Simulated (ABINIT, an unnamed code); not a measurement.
# Do two plane-wave codes agree on CdS (Greenockite)?, part 2 of 2

At matched settings, how closely do two programs agree for CdS (Greenockite)?

ABINIT 10.8.3 and the unnamed code; PBE and many-body steps on it, plane waves. Known limits of the many-body steps: not at the basis limit; no spin-orbit coupling; coarse k mesh.

So far. Step 4 (ABINIT, norm-conserving, Godby-Needs plasmon pole): The gap on the mesh goes from 1.22 eV to 2.07 eV, a correction of +0.85 eV. Step 5 (unnamed code, norm-conserving, Godby-Needs plasmon pole): Against G0W0 in ABINIT (3×3×2 mesh, 171 bands, screening to 141.5 eV, Godby-Needs plasmon pole), the gap moves by −0.050 eV.

### 6. The unnamed code, PAW, contour deformation

This step: G0W0 on PBE, plane waves, PAW.

input.yaml

```yaml
crystal:
  lattice:
    - [4.137, 0.0, 0.0]
    - [-2.0685, 3.5827470955, 0.0]
    - [0.0, 0.0, 6.7144]
  atoms:
    - { symbol: Cd, position: [0.6666666667, 0.3333333333, 0.0] }
    - { symbol: Cd, position: [0.3333333333, 0.6666666667, 0.5] }
    - { symbol: S, position: [0.6666666667, 0.3333333333, 0.375] }
    - { symbol: S, position: [0.3333333333, 0.6666666667, 0.875] }
kpoints:
  mp_grid: { grid: [3, 3, 2] }
hamiltonian:
  xc: pbe
scf:
  occupations: { method: fixed }
gw:
  n_empty_bands: 145
  ecut_chi: 141.5
  qp_bands: [v2, c2]
  qp_kpoints: [[0.0, 0.0, 0.0]]
  screening: { model: contour_deformation }
```

Run with:

```console
> dft run input.yaml --threads 4 --pin off --max-ram 14745MiB --backend cpu --events-out ev --progress --plain --runs-dir out
```

Numbers of over 12 decimals in the logs are rounded to 6 here.

Output:

```text
[...]
Crystal: 4 atoms, lattice volume = 99.520 Å³
Basis set: ecut = 420 eV, 1943 PW (Γ)
Bands: 32, of which v1, the nominal top of the filled ones, is band 26 counted from 1 (25 counted from 0)
Symmetry: 12 space group operations
[...]
k-points: 6 of 18
[...]
SCF iter   1: F=—  HF=-18315.464921 eV  |F-HF|=—  |Δ(HF+E_count)|=         —  Δρ=1.60e-3  dr2=3.26e-3  ethr=1.77e-3  ⟨swp⟩=4.8  Hψ=653  notcnv=0  defer=22
[...]
SCF iter   7: F=-18315.466002 eV  HF=-18315.466002 eV  |F-HF|=1.24e-8  |Δ(HF+E_count)|=   2.51e-7  Δρ=2.13e-6  dr2=5.95e-9  ethr=1.92e-10  ⟨swp⟩=7.3  Hψ=697  notcnv=0
SCF 1 converged in 7 iterations: F = -18315.466002 eV  dr2 = 5.95e-9
[...]
NSCF: frozen V_eff on 6 k-points
G₀W₀ screening: q 1/6
[... further progress lines ...]
[...]
SCF converged after 7 iterations
Free energy (F): -18315.466002 eV
[...]
Internal energy: -18315.466002 eV  (E = F + TS)
E sigma→0 (E₀):  -18315.466002 eV
Fermi energy:    6.909167 eV
[...]
--- Band table (eV; the first three rows and the last of 6) ---
  k-point 0: bands = [... 22 lower, 6.1368, 6.8598, 6.9092, 6.9092, 8.1072, 9.6830, 13.3372, 13.3372, ... 2 higher]
  k-point 1: bands = [... 22 lower, 6.5090, 6.5090, 6.5090, 6.5090, 9.7500, 9.7500, 13.0721, 13.0721, ... 2 higher]
  k-point 2: bands = [... 22 lower, 4.3717, 5.2730, 6.0714, 6.3507, 10.3350, 10.8893, 12.2552, 13.1046, ... 2 higher]
  k-point 5: bands = [... 22 lower, 4.4853, 4.4853, 5.7805, 5.7805, 11.2927, 11.2927, 12.9837, 12.9837, ... 2 higher]
--- G₀W₀: contour deformation, 7 samples at zero and on the imaginary axis and 1 off it, 18 q-points, 145 empty bands' worth ---
[...]
0    25      6.9092   -21.1287     2.6972   -18.0486  0.7198     6.5188     6.5264  root
     0    26      6.9092   -21.1287     2.6972   -18.0486  0.7198     6.5188     6.5264  root
     0    27      8.1072    -8.3486    -3.8841   -12.4579  0.7550     8.3347     8.3324  root
     0    28      9.6830    -7.9229    -4.1405   -12.4307  0.7522    10.0572    10.0503  root
```

Run time: 19 s. Hardware: 4 threads of Intel Xeon Platinum 8259CL at 2.50GHz (Skylake/Cascade Lake), shared host; peak memory 0.8 GiB.

This step gave:

| Quantity | Value |
| --- | --- |
| G0W0 gap on the points computed | 1.806 eV |
| starting gap on the mesh | 1.198 eV |
| Z at the valence top | 0.7198 |
| Z at the conduction bottom | 0.7550 |
| k of the valence top | 0, 0, 0 |
| k of the conduction bottom | 0, 0, 0 |
| gap by the linearised equation | 1.816 eV |

Against G0W0 in ABINIT (3×3×2 mesh, 171 bands, screening to 141.5 eV, Godby-Needs plasmon pole), the gap moves by −0.261 eV.

### 7. The unnamed code, norm-conserving, contour deformation

This step: G0W0 on PBE, plane waves, norm-conserving pseudopotentials.

Edit input.yaml of step 6 so:

```diff
@@ -14,2 +14,3 @@
   xc: pbe
+  pseudopotentials: { kind: nc, accuracy: standard }
 scf:
@@ -22 +23,4 @@
   screening: { model: contour_deformation }
+  pair_densities: pseudo
+basis:
+  ecutwfc: 1278.94
```

Output:

```text
[...]
Crystal: 4 atoms, lattice volume = 99.520 Å³
Basis set: ecut = 1278.94 eV, 10251 PW (Γ)
Bands: 32, of which v1, the nominal top of the filled ones, is band 26 counted from 1 (25 counted from 0)
Symmetry: 12 space group operations
[...]
k-points: 6 of 18
[...]
k-point 5: bands = [... 22 lower, 4.5560, 4.5560, 5.8506, 5.8506, 11.3632, 11.3632, 13.0578, 13.0578, ... 2 higher]
[...]
0    25      6.9785   -18.6128     2.7229   -15.3301  0.7184     6.4005     6.4187  root
     0    26      6.9785   -18.6128     2.7229   -15.3301  0.7184     6.4005     6.4187  root
     0    27      8.1765    -6.5768    -3.9072   -10.6847  0.7541     8.3791     8.3773  root
     0    28      9.7536    -6.5627    -4.1378   -11.0415  0.7516    10.1004    10.0946  root
[key lines of the parts left out:]
SCF converged after 8 iterations
Free energy (F): -10143.412018 eV
Fermi energy:    6.978489 eV
```

Elapsed: 44 s, on 4 threads; peak memory 1.9 GiB; 2.7 min of CPU time.

Numbers from this step:

| Item | Value |
| --- | --- |
| G0W0 gap on the points computed | 1.959 eV |
| starting gap on the mesh | 1.198 eV |
| k of the valence top | 0, 0, 0 |
| k of the conduction bottom | 0, 0, 0 |
| gap by the linearised equation | 1.979 eV |

Against G0W0 in the unnamed code (3×3×2 mesh, 171 bands, screening to 141.5 eV, contour deformation), the gap moves by +0.153 eV.

### 8. The runs together

Times are wall times on the hardware named with each run, good to a factor of about two. A run's time includes the screening step that it read.

```tsv
run	mesh	bands	screening cutoff (eV)	DFT gap (eV)	gap on the mesh (eV)	direct (eV)	ε∞ used	time
ABINIT, norm-conserving, Godby-Needs plasmon pole	3×3×2	171	141.5	1.219	2.067	2.067	13.17	-
unnamed code, norm-conserving, Godby-Needs plasmon pole	3×3×2	171	141.5	1.198	2.017	-	12.71	37 s
unnamed code, PAW, contour deformation	3×3×2	171	141.5	1.198	1.806	-	12.72	19 s
unnamed code, norm-conserving, contour deformation	3×3×2	171	141.5	1.198	1.959	-	12.71	44 s
```

### 9. Outcome

- ABINIT, norm-conserving, Godby-Needs plasmon pole: 2.067 eV
- unnamed code, norm-conserving, Godby-Needs plasmon pole: 2.017 eV
- unnamed code, PAW, contour deformation: 1.806 eV
- unnamed code, norm-conserving, contour deformation: 1.959 eV
- known limits: not at the basis limit; no spin-orbit coupling; coarse k mesh

In words: unnamed code, norm-conserving, Godby-Needs plasmon pole lies −0.050 eV from ABINIT, norm-conserving, Godby-Needs plasmon pole; the starts differ by −0.021 eV and the shifts by −0.029 eV. The unnamed code, PAW, contour deformation lies −0.261 eV from ABINIT, norm-conserving, Godby-Needs plasmon pole; the starts differ by −0.020 eV and the shifts by −0.240 eV. The unnamed code solves the quasiparticle equation for its root while ABINIT linearises it; linearised, the unnamed code gives 1.816 eV, −0.251 eV from ABINIT. The unnamed code, norm-conserving, contour deformation lies −0.108 eV from ABINIT, norm-conserving, Godby-Needs plasmon pole; the starts differ by −0.021 eV and the shifts by −0.088 eV. The unnamed code solves the quasiparticle equation for its root while ABINIT linearises it; linearised, the unnamed code gives 1.979 eV, −0.088 eV from ABINIT. Rows with PAW differ in potentials and in the treatment of core-valence exchange; only pairs with norm-conserving files and the same frequency model test the programs themselves. The unnamed code builds its density on the GW mesh itself and its time holds the whole chain; ABINIT read a density from a denser mesh. Bands and cutoff are finite, so the gap is not at the basis limit. The miss can reach some tenths of an eV and take either sign; the mesh is an error of its own. In the G0W0 runs levels were corrected at 1 k point alone, so a gap called «on the mesh» is the least over those, and an edge elsewhere would be missed. The 3×3×2 mesh is coarse for this cell (its supercell is 12 Å along the shortest edge). The RPA ε∞ on it, from the PBE start, is 11.61 and 13.26; such meshes misread the long-range screening, most where the gap is narrow. The many-body steps are scalar-relativistic: spin-orbit coupling is not in them.

[Paths, hosts, dates, memory and timing lines, banners, echoed tables and standing remarks are left out of the program output.]

[Logs are printed without paths, hosts, clocks, repeated set-up lines and the standing remarks that a program may print on its own settings, such as how far it seeks lower states.]

[Runs of the session that timed out or met a known fault of the program may be left out.]

[Hosts, paths, dates, database ids (printed as entryN), source tags and the programs' standing remarks are cut or masked in the printed files.]

[G0W0 gaps are taken among the corrected bands and points alone; a level outside them can change the order at an edge.]

[Where the unnamed code stands beside ABINIT at settings called matched, ABINIT's density can come from a denser mesh and the files from another edition; pairs whose starting gaps differed by over 0.03 eV were left out, so agreement reads better than it is.]
